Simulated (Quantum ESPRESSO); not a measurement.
The vibrational modes at Γ computed for AlN, space group F-43m.

Level of theory: DFT PBE, scalar-relativistic, plane waves, PseudoDojo norm-conserving pseudopotentials, in Quantum ESPRESSO 7.5. Run with cutoff 92 Ry, 12×12×12 k-mesh, fixed occupations, acoustic sum rule “simple”.

Unit eigenvectors of the mass-weighted matrix after the sum rule; no LO-TO term. The modes at Γ (shares of kinetic energy by element, %):

| mode | frequency (cm⁻¹) | symmetry | Al % | N % |
| --- | --- | --- | --- | --- |
| 1 | 0.0 | acoustic | 66 | 34 |
| 2 | 0.0 | acoustic | 66 | 34 |
| 3 | 0.0 | acoustic | 66 | 34 |
| 4 | 642.6 | T2 | 34 | 66 |
| 5 | 642.6 | T2 | 34 | 66 |
| 6 | 642.6 | T2 | 34 | 66 |

Displacements in mode 5 (642.6 cm⁻¹), the largest set to 1:
```
Al1  0.00  0.00 -0.52
N2   0.00  0.00  1.00
```

**Question.** Read off the main features.

2 atoms give 6 modes, of which three are translations at zero and 3 are optical. In the optical mode the centre of mass rests, so N takes the share M(Al)/(M(N) + M(Al)) = 66 % of the kinetic energy. The highest mode in this list at Γ, 642.6 cm⁻¹, has its largest share on N (66 % of the kinetic energy).

Wall times in the study that this comes from, which may hold more runs than are used here (PBE, AlN, 2 atoms, k-mesh 12×12×12, cutoff 92 Ry), on shared hosts:

| program | run | hardware | wall time |
| --- | --- | --- | --- |
| Quantum ESPRESSO's pw.x | SCF | 4 MPI ranks of Arm Neoverse V2 | 6.4 s |
| Quantum ESPRESSO's ph.x | phonons by linear response | 4 MPI ranks of Arm Neoverse V2 | 62 s |
| Quantum ESPRESSO's dynmat.x | zone-centre modes, IR and Raman | 1 thread of Arm Neoverse V2 | 0.51 s |

Each time is that of one step. Some steps read the files of earlier runs, which need not all be listed here.

[Host names and launcher messages were left out of these logs when they were recorded.]

[Logs are printed without paths, hosts, clocks, repeated set-up lines and the standing remarks that a program may print on its own settings, such as how far it seeks lower states.]

[Hosts, paths, dates, database ids (printed as entryN), source tags and the programs' standing remarks are cut or masked in the printed files.]
